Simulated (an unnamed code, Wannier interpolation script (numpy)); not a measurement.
# Zr: Hall response under strain

How sensitive is the Hall response of Zr to the lattice?

Calculated with the unnamed code; PBE, plane waves, spinors with spin–orbit coupling; Wannier interpolation.

## Step 1: The starting structure

It takes space group P6_3/mmc (No. 194, hexagonal). The conventional cell has a = 3.232 Å, b = 3.232 Å, c = 5.147 Å, α = 90.00°, β = 90.00°, γ = 120.00°. Zr has 12 Zr at 3.18 to 3.23 Å nearest.

The cell is taken from the Crystallography Open Database. 

## Step 2: The state with spin–orbit coupling, the unnamed code

A spin Hall current needs spin–orbit coupling here, so the states are spinors from the start. The run fixes the density and the energy scale for the windows of the Wannier step. A path through the zone is solved too, as a test for the model.

input.yaml reads:

```yaml
crystal:
  lattice:
    - [3.232, 0.0, 0.0]
    - [-1.616, 2.798994105, 0.0]
    - [0.0, 0.0, 5.147]
  atoms:
    - { symbol: Zr, position: [0.3333333333, 0.6666666667, 0.25] }
    - { symbol: Zr, position: [0.6666666667, 0.3333333333, 0.75] }
kpoints:
  mp_grid: { grid: [8, 8, 4] }
  band_path:
    path:
      - [0.0, 0.0, 0.0]
      - [0.5, 0.0, 0.0]
      - [0.3333333333, 0.3333333333, 0.0]
      - [0.0, 0.0, 0.0]
      - [0.0, 0.0, 0.5]
      - [0.5, 0.0, 0.5]
    npoints: 15
scf:
  occupations: { method: fermi_dirac, width: 0.05 }
  n_extra_bands: 30
  max_iter: 120
hamiltonian:
  xc: pbe
magnetization:
  noncollinear: true
  spin_orbit: true
output:
  write_bands: true
  eigenvalues: true
checkpoint:
  write: ck
```

The run is started by

```sh
$ dft run input.yaml --threads 2 --pin off --max-ram 5120MiB --backend cpu --events-out ev --progress --plain --runs-dir out
```

Numbers of over 12 decimals in the logs are rounded to 6 here.

Output:

```text
scf.n_extra_bands = 30 over 24 filled bands (N_el = 24.0): the run solves 54 bands
Engine: dft, aarch64-unknown-linux-gnu
Pseudopotentials: kind: paw_fr
Pseudopotential: Zr, paw_fr, valence charge 12, recommended cutoff 420 eV (normal), Zr.paw#standard-fr
Functional definition: PBE
  parameter kappa = 0.804
  parameter beta = 0.066725
  exchange = pbe_x(kappa = kappa, mu = beta*pi^2/3)
[...]
k-point 0: bands = [... 20 lower, 14.8146, 14.8146, 14.9140, 14.9140, 15.0136, 15.0136, 15.1734, 15.1734, ... 26 higher]
  k-point 1: bands = [... 20 lower, 14.4230, 14.4230, 14.6367, 14.6367, 14.6543, 14.6543, 14.7374, 14.7374, ... 26 higher]
  k-point 2: bands = [... 20 lower, 14.0478, 14.0478, 14.0478, 14.0478, 14.7316, 14.7316, 14.7316, 14.7316, ... 26 higher]
  k-point 29: bands = [... 20 lower, 13.1330, 13.1330, 13.1718, 13.1718, 13.9256, 13.9256, 13.9681, 13.9681, ... 26 higher]
[key lines of the parts left out:]
SCF converged after 7 iterations
Magnetization: |M| = 0.0000 μB,  M = (+0.0000, +0.0000, +0.0000) μB
Free energy (F): -8369.396795 eV
Fermi energy:    14.043994 eV
```

Run time: 17 s. Hardware: 2 threads of Arm Neoverse V1, shared host; peak memory 0.5 GiB; 34 s of CPU time.

Read from the output:

```
Fermi energy : 14.04 eV
```

The run, held to time reversal, converged; its Fermi energy lies at 14.04 eV on this program's zero.

## Step 3: Overlaps and projections

Hall sums need up to millions of k-points, far too many to solve directly. Wannier functions carry the Hamiltonian from a coarse mesh to any point. States in the frozen window are kept exactly on the mesh, and the wide outer window gives the s and p orbitals states to project on.

Trial orbitals: Zr 5s, Zr 5p and Zr 4d (36 spinor functions). The windows are counted from the Fermi energy of the run before: outer to 30.5 eV above it, frozen to 3.0 eV.

input.yaml, the sections that differ from step 2:

```yaml
kpoints:
  mp_grid: { grid: [8, 8, 4] }
checkpoint:
  read: ck
output:
  wannier:
    kmesh: [5, 5, 3]
    projections:
      - { species: Zr, l: s, shell: 5 }
      - { species: Zr, l: p, shell: 5 }
      - { species: Zr, l: d, shell: 4 }
    seedname: w
    disentanglement: { window: [8.21, 44.56], frozen_window: [8.21, 17.04] }
# crystal, scf, hamiltonian, magnetization: as in step 2
```

Output:

```text
Zr: the file doesn't list 5p, so it is added from the neutral free atom; the dataset's partial waves leave at most 3.6e-4 of an orbital's norm unspanned inside its sphere
[...]
Crystal: 2 atoms, lattice volume = 46.562 Å³
Basis set: ecut = 420 eV, 929 PW (Γ)
Bands: 54, of which v1, the nominal top of the filled ones, is band 24 counted from 1 (23 counted from 0)
[...]
k-point 0: bands = [... 20 lower, 14.8146, 14.8146, 14.9140, 14.9140, 15.0136, 15.0136, 15.1734, 15.1734, ... 26 higher]
  k-point 1: bands = [... 20 lower, 14.4230, 14.4230, 14.6367, 14.6367, 14.6543, 14.6543, 14.7374, 14.7374, ... 26 higher]
  k-point 2: bands = [... 20 lower, 14.0478, 14.0478, 14.0478, 14.0478, 14.7316, 14.7316, 14.7316, 14.7316, ... 26 higher]
  k-point 29: bands = [... 20 lower, 13.1330, 13.1330, 13.1718, 13.1718, 13.9256, 13.9256, 13.9681, 13.9681, ... 26 higher]
[key lines of the parts left out:]
SCF converged after 3 iterations
Magnetization: |M| = 0.0000 μB,  M = (+0.0000, +0.0000, +0.0000) μB
Free energy (F): -8369.396795 eV
Fermi energy:    14.044000 eV
```

Elapsed: 40 s, on 2 threads; peak memory 0.88 GiB; 76 s of CPU time.

The run wrote the overlaps, projections and energies for the next step.

## Step 4: Interpolation on dense meshes

Now the model is summed over the zone. Several meshes show the convergence; the finer ones use the symmetry of the state to skip equivalent points.

A script picks the subspace from the projections, lowers the spread by a short descent, and takes spin and orbital operators from the orthonormalised projections. Pairs of states closer than 0.02 eV are damped in the spin and orbital sums (the key broadening serves the optics alone). Meshes are rounded to multiples of the Wannier mesh, and the results are averaged over the point group, which imposes its zeros and equalities. The tops of the windows are set anew from the energies on the Wannier mesh. The key l_leaves_out drops the listed p shells from the orbital operator. 

berry.in reads:

```
seed = w
model = projections
fermi_energy = 14.04399
temperature = 100
threads = 2
electrons = 8
meshes = 20 20 12  40 40 24  60 60 36
reduce_mesh = true
outer_window = 8.21 44.17
frozen_window = 8.21 17.04
subspace_iterations = 15
spread_steps = 150
start = atomic
l_leaves_out = 3 4  # p shells of the metals
broadening = 0.2
bands_file = bands.tsv
path = 0 0 0  0.5 -0 0  0.33333333 0.33333333 0  0 0 0  0 0 0.5  0.5 -0 0.5
check_window = 1.5
```

The run is started by

```sh
$ python berry.py berry.in
```

Output:

```text
Wannier interpolation of Berry-phase quantities

 bands 86, functions 36, k-points 75 (5 5 3), neighbours 8
 states in the outer window: 64 to 68; frozen: 14 to 20
 subspace: Omega_I = 43.8361 A^2 after 15 iterations; least singular value of the projections 5.59e-02; spread descent 150 steps; share on the trial orbitals 0.9884
 total spread 57.6722 A^2
   n      centre (A)                     spread (A^2)
   1   -0.1930    2.4681    1.3757     1.6006
   2    0.1904    2.4825    1.3626     1.6036
   3    1.4205    0.3269    3.9448     1.6038
   4    1.4149    0.3385    3.9263     1.5904
   5   -0.2703    2.1783    0.6456     1.6729
   6    0.2033    2.1697    0.6284     1.6816
[...]
sums are averaged over 48 operations of the point group (24 with time reversal)
 Fermi level of the model for 8 electrons at 100 K: 14.0317 eV (-12 meV from the typed one)

 bands on the path within 1.5 eV of the Fermi level: miss against the run's own, r.m.s. 21.5 meV, largest 164 meV (1411 levels)
 model ready after 24 s

 anomalous Hall conductivity at the Fermi level (S/cm)
   mesh            T = 0: yz          zx          xy    |  T: yz          zx          xy       seconds   points summed
   20   20   12          0.0         0.0         0.0  |         0.0         0.0         0.0       7.0      4800
   40   40   24          0.0         0.0         0.0  |         0.0         0.0         0.0       5.5      3750
   60   60   36          0.0         0.0         0.0  |         0.0         0.0         0.0      14.5      9975
 mesh 20 20 12: spin Hall z:xy x:yz y:zx    -296.3     -33.7     -16.0; orbital    2297.6    5410.2    5084.7; Nernst   0.000   0.000   0.000
 mesh 40 40 24: spin Hall z:xy x:yz y:zx    -345.5     -79.5      -9.8; orbital    2321.0    5392.3    5119.2; Nernst   0.000   0.000   0.000
 mesh 60 60 36: spin Hall z:xy x:yz y:zx    -330.1     -51.3     -11.5; orbital    2343.6    5392.5    5075.1; Nernst   0.000   0.000   0.000
 largest part removed by the averaging on the shifted mesh 20 20 12 (noise of model and mesh): ahc 24, shc 48, ohc 282

 at the Fermi level, T = 100 K: states below 8.004, density of states 1.964 /eV a cell
[...]
plasma energies xx yy zz (eV):    3.709    3.709    3.808
[...]
spin Hall conductivity ((hbar/e) S/cm); rows current, columns field
   x         0.0        0.0        0.0
             0.0        0.0      -51.3
             0.0       11.5        0.0
   y         0.0        0.0       51.3
             0.0        0.0        0.0
           -11.5        0.0        0.0
   z         0.0     -330.1        0.0
           330.1        0.0        0.0
             0.0        0.0        0.0
 orbital (atom-centred) Hall conductivity ((hbar/e) S/cm); rows current, columns field
   x         0.0        0.0        0.0
             0.0        0.0     5392.5
             0.0    -5075.1        0.0
   y         0.0        0.0    -5392.5
             0.0        0.0        0.0
          5075.1        0.0        0.0
   z         0.0     2343.6        0.0
         -2343.6        0.0        0.0
             0.0        0.0        0.0
[...]
done after 51 s
```

Elapsed: 52 s, on 2 threads; peak memory 0.42 GiB; 81 s of CPU time.

The model follows the run's bands within 1.5 eV of the Fermi energy to 21 meV r.m.s. and 164 meV at worst, inside the 50 and 400 meV that were set as limits.

On the meshes from coarse to fine the spin Hall component z:xy at 100 K reads -296, -346 and -330 (hbar/e) S/cm. The last step changes it by about 5 %.

T = 100 K, mesh [60, 60, 36]. The spin Hall conductivity by shift of the Fermi energy, zero at the neutral filling; values in (hbar/e) S/cm:

```
shift of the Fermi energy (eV)   z:xy   x:yz   y:zx
                         -1.50    226    301    313
                         -1.40    307    181    200
                         -1.30    427    210    221
                         -1.20    277    515    515
                         -1.10    425    199    216
                         -1.00    280   81.4    105
                         -0.90    241   47.9   69.6
                         -0.80    239     30   41.2
                         -0.65   71.7  -54.9   32.6
                         -0.55  -26.9    3.1   21.2
                         -0.45  -70.6   -1.4   22.3
                         -0.35   -106    129    150
                         -0.25  -94.2  -35.2   41.8
                         -0.15   -129  -52.9   18.8
                         -0.05   -325  -45.8    5.1
                          0.00   -330  -51.3  -11.5
                          0.05   -254   -114   -6.1
                          0.15    124   -159   18.6
                          0.25    276   -179    -29
                          0.35   43.2   -196   -100
                          0.45  -33.4   -200   -141
                          0.55   -153   -216   -193
                          0.65   -494   -360   -389
                          0.80   -656   -676   -693
                          0.90   -387   -738   -732
                          1.00   -183   -401   -442
                          1.10   -263   -417   -520
                          1.20    -49   -196   -311
                          1.30   -332   -314   -381
                          1.40   -299   -202   -326
                          1.50   -374   -281   -351
```

## Step 5: The state with spin–orbit coupling, the unnamed code

The cell is changed (volume strain -0.060, counted from the unstrained cell), and the chain is run anew.

The cell differs from the one that the last finished run ended in (a 3.232 → 3.166 Å, b 3.232 → 3.166 Å, c 5.147 → 5.042 Å).

input.yaml, the sections that differ from step 3:

```yaml
crystal:
  lattice:
    - [3.1660223, 0.0, 0.0]
    - [-1.58301115, 2.74185574, 0.0]
    - [0.0, 0.0, 5.0419297]
  atoms:
    - { symbol: Zr, position: [0.3333333333, 0.6666666667, 0.25] }
    - { symbol: Zr, position: [0.6666666667, 0.3333333333, 0.75] }
kpoints:
  mp_grid: { grid: [8, 8, 4] }
  band_path:
    path:
      - [0.0, 0.0, 0.0]
      - [0.5000000001, -1.0e-10, 0.0]
      - [0.3333333334, 0.3333333332, 0.0]
      - [0.0, 0.0, 0.0]
      - [0.0, 0.0, 0.5]
      - [0.5000000001, -1.0e-10, 0.5]
    npoints: 15
output:
  write_bands: true
  eigenvalues: true
checkpoint:
  write: ck
# scf, hamiltonian, magnetization: as in step 3
```

The run is started by

```sh
$ dft run input.yaml --threads 2 --pin off --max-ram 5120MiB --backend cpu --events-out ev --progress --plain --runs-dir out
```

Output:

```text
[...]
Crystal: 2 atoms, lattice volume = 43.768 Å³
Basis set: ecut = 420 eV, 845 PW (Γ)
Bands: 54, of which v1, the nominal top of the filled ones, is band 24 counted from 1 (23 counted from 0)
Symmetry: 24 space group operations + 24 with time reversal
[...]
k-points: 30 of 256
Projection manifold: j_resolved (fully-relativistic pseudo-atomic orbitals)
[...]
k-point 0: bands = [... 20 lower, 15.8499, 15.8499, 15.9493, 15.9493, 16.0685, 16.0685, 16.4581, 16.4581, ... 26 higher]
  k-point 1: bands = [... 20 lower, 15.6109, 15.6109, 15.6653, 15.6653, 15.6777, 15.6777, 15.7615, 15.7615, ... 26 higher]
  k-point 2: bands = [... 20 lower, 15.0752, 15.0752, 15.0752, 15.0752, 15.7622, 15.7622, 15.7622, 15.7622, ... 26 higher]
  k-point 29: bands = [... 20 lower, 14.0830, 14.0830, 14.1255, 14.1255, 15.0149, 15.0149, 15.0626, 15.0626, ... 26 higher]
[key lines of the parts left out:]
SCF converged after 7 iterations
Magnetization: |M| = 0.0000 μB,  M = (+0.0000, +0.0000, +0.0000) μB
Free energy (F): -8369.327983 eV
Fermi energy:    15.083106 eV
```

Wall time 16 s (2 threads); peak memory 0.5 GiB.

Read from the output:

* Fermi energy: 15.08 eV

The run, held to time reversal, converged; its Fermi energy lies at 15.08 eV on this program's zero.

## Step 6: Overlaps and projections

The Wannier step is made anew for this run.

Trial orbitals: Zr 5s, Zr 5p and Zr 4d (36 spinor functions). The windows are counted from the Fermi energy of the run before: outer to 31.8 eV above it, frozen to 3.0 eV.

input.yaml, the sections that differ from step 5:

```yaml
kpoints:
  mp_grid: { grid: [8, 8, 4] }
checkpoint:
  read: ck
output:
  wannier:
    kmesh: [5, 5, 3]
    projections:
      - { species: Zr, l: s, shell: 5 }
      - { species: Zr, l: p, shell: 5 }
      - { species: Zr, l: d, shell: 4 }
    seedname: w
    disentanglement:
      window: [9.14, 46.88]
      frozen_window: [9.14, 18.08]
      conv_tol: 1.0e-07
      mix: 1.0
    minimise: true
    conv_tol: 1.0e-05
    max_iter: 1500
    write_tb: true
# crystal, scf, hamiltonian, magnetization: as in step 5
```

Output:

```text
[...]
Crystal: 2 atoms, lattice volume = 43.768 Å³
Basis set: ecut = 420 eV, 845 PW (Γ)
Bands: 54, of which v1, the nominal top of the filled ones, is band 24 counted from 1 (23 counted from 0)
Symmetry: 24 space group operations + 24 with time reversal
[...]
k-points: 30 of 256
Projection manifold: j_resolved (fully-relativistic pseudo-atomic orbitals)
[...]
WARN: <dir> 1188 periodic images of 968 elements of H(R) lie 4.88e-4 to 1.95e-3 Å beyond their element's nearest image, near the 9.77e-4 Å window within which an element is shared among its images; whether they share it moves the interpolated H(k) by 1.8e-2 eV (Frobenius norm, root mean square over the Brillouin zone); at the model's own mesh points H(k) does not change
[key lines of the parts left out:]
SCF converged after 2 iterations
Magnetization: |M| = 0.0000 μB,  M = (+0.0000, +0.0000, +0.0000) μB
Free energy (F): -8369.327983 eV
Fermi energy:    15.083107 eV
```

The job ended after 55 s (2 threads; peak memory 0.87 GiB; 1.7 min of CPU time).

This step gave:

* gauge-invariant spread: 41.76 Å²
* total spread: 49.49 Å²
* line searches of the spread: 32
* subspace iterations: 110
* mean miss of frozen states between mesh points: 0.006891 eV

## Step 7: Sums over the zone

The script again builds its own model from the overlaps and sums it.

berry.in reads:

```
seed = w
model = projections
fermi_energy = 15.08311
temperature = 100
threads = 2
electrons = 8
meshes = 20 20 12  40 40 24  65 65 39
reduce_mesh = true
outer_window = 9.14 46.27
frozen_window = 9.14 18.08
subspace_iterations = 15
spread_steps = 150
start = atomic
broadening = 0.2
bands_file = bands.tsv
path = 0 0 0  0.5 -1e-10 0  0.33333333 0.33333333 0  0 0 0  0 0 0.5  0.5 -1e-10 0.5
check_window = 1.5
```

The run is started by

```sh
$ python berry.py berry.in
```

Output:

```text
Wannier interpolation of Berry-phase quantities

 bands 86, functions 36, k-points 75 (5 5 3), neighbours 8
 states in the outer window: 64 to 68; frozen: 14 to 20
 subspace: Omega_I = 43.2639 A^2 after 15 iterations; least singular value of the projections 4.93e-02; spread descent 150 steps; share on the trial orbitals 0.9872
 total spread 57.0545 A^2
   n      centre (A)                     spread (A^2)
   1   -0.2312    2.4665    1.1575     1.6057
   2   -0.2344    2.4696    1.1557     1.6138
   3    1.7937    0.3143    3.6636     1.5906
   4    1.3562    0.2734    3.6801     1.6117
   5   -0.0766    2.1549    1.9223     1.6917
   6   -0.0792    2.1565    1.9240     1.6915
[...]
sums are averaged over 48 operations of the point group (24 with time reversal)
 Fermi level of the model for 8 electrons at 100 K: 15.0609 eV (-22 meV from the typed one)

 bands on the path within 1.5 eV of the Fermi level: miss against the run's own, r.m.s. 21.2 meV, largest 159 meV (1309 levels)
 model ready after 24 s

 anomalous Hall conductivity at the Fermi level (S/cm)
   mesh            T = 0: yz          zx          xy    |  T: yz          zx          xy       seconds   points summed
   20   20   12          0.0         0.0         0.0  |         0.0         0.0         0.0       6.9      4800
   40   40   24          0.0         0.0         0.0  |         0.0         0.0         0.0       5.4      3750
   65   65   39          0.0         0.0         0.0  |         0.0         0.0         0.0      16.0     11025
 mesh 20 20 12: spin Hall z:xy x:yz y:zx    -280.3     -25.4     -21.6; orbital    2609.6    5905.0    4495.2; Nernst   0.000   0.000   0.000
 mesh 40 40 24: spin Hall z:xy x:yz y:zx    -268.5     -31.9     -24.5; orbital    2738.9    5967.7    4509.1; Nernst   0.000   0.000   0.000
 mesh 65 65 39: spin Hall z:xy x:yz y:zx    -286.6     -76.3     -11.9; orbital    2686.8    5857.2    4510.7; Nernst   0.000   0.000   0.000
 largest part removed by the averaging on the shifted mesh 20 20 12 (noise of model and mesh): ahc 71, shc 32, ohc 183

 at the Fermi level, T = 100 K: states below 7.997, density of states 1.937 /eV a cell
[...]
plasma energies xx yy zz (eV):    4.223    4.223    4.148
[...]
spin Hall conductivity ((hbar/e) S/cm); rows current, columns field
   x         0.0        0.0        0.0
             0.0        0.0      -76.3
             0.0       11.9        0.0
   y         0.0        0.0       76.3
             0.0        0.0        0.0
           -11.9        0.0        0.0
   z         0.0     -286.6        0.0
           286.6        0.0        0.0
             0.0        0.0        0.0
 orbital (atom-centred) Hall conductivity ((hbar/e) S/cm); rows current, columns field
   x         0.0        0.0        0.0
             0.0        0.0     5857.2
             0.0    -4510.7        0.0
   y         0.0        0.0    -5857.2
             0.0        0.0        0.0
          4510.7        0.0        0.0
   z         0.0     2686.8        0.0
         -2686.8        0.0        0.0
             0.0        0.0        0.0
[...]
done after 52 s
```

Wall time 53 s (2 threads); peak memory 0.44 GiB; 84 s of CPU time.

Counting electrons on the dense mesh moves the Fermi energy by -22 meV from the typed one; the mesh and smearing of the self-consistent run and the miss of the model all enter. All sums of the script use the moved value.

The model follows the run's bands within 1.5 eV of the Fermi energy to 21 meV r.m.s. and 159 meV at worst, inside the 50 and 400 meV that were set as limits.

On the meshes from coarse to fine the spin Hall component z:xy at 100 K reads -280, -268 and -287 (hbar/e) S/cm. The last step changes it by about 6 %.

(Part 1 of 2 ends here.)

[Logs and program files are shortened in this print: banners, set-up blocks, solver, clock and traceback lines can be left out without a mark of their own.]

[Logs are printed without paths, hosts, clocks, repeated set-up lines and the standing remarks that a program may print on its own settings, such as how far it seeks lower states.]

[Hosts, paths, dates, database ids (printed as entryN), source tags and the programs' standing remarks are cut or masked in the printed files.]

[Where a cell is said to come from a database of computed structures, the database is the Materials Project.]

[Lattice constants of own cells that a recipe calls measured were typed without a cited source.]
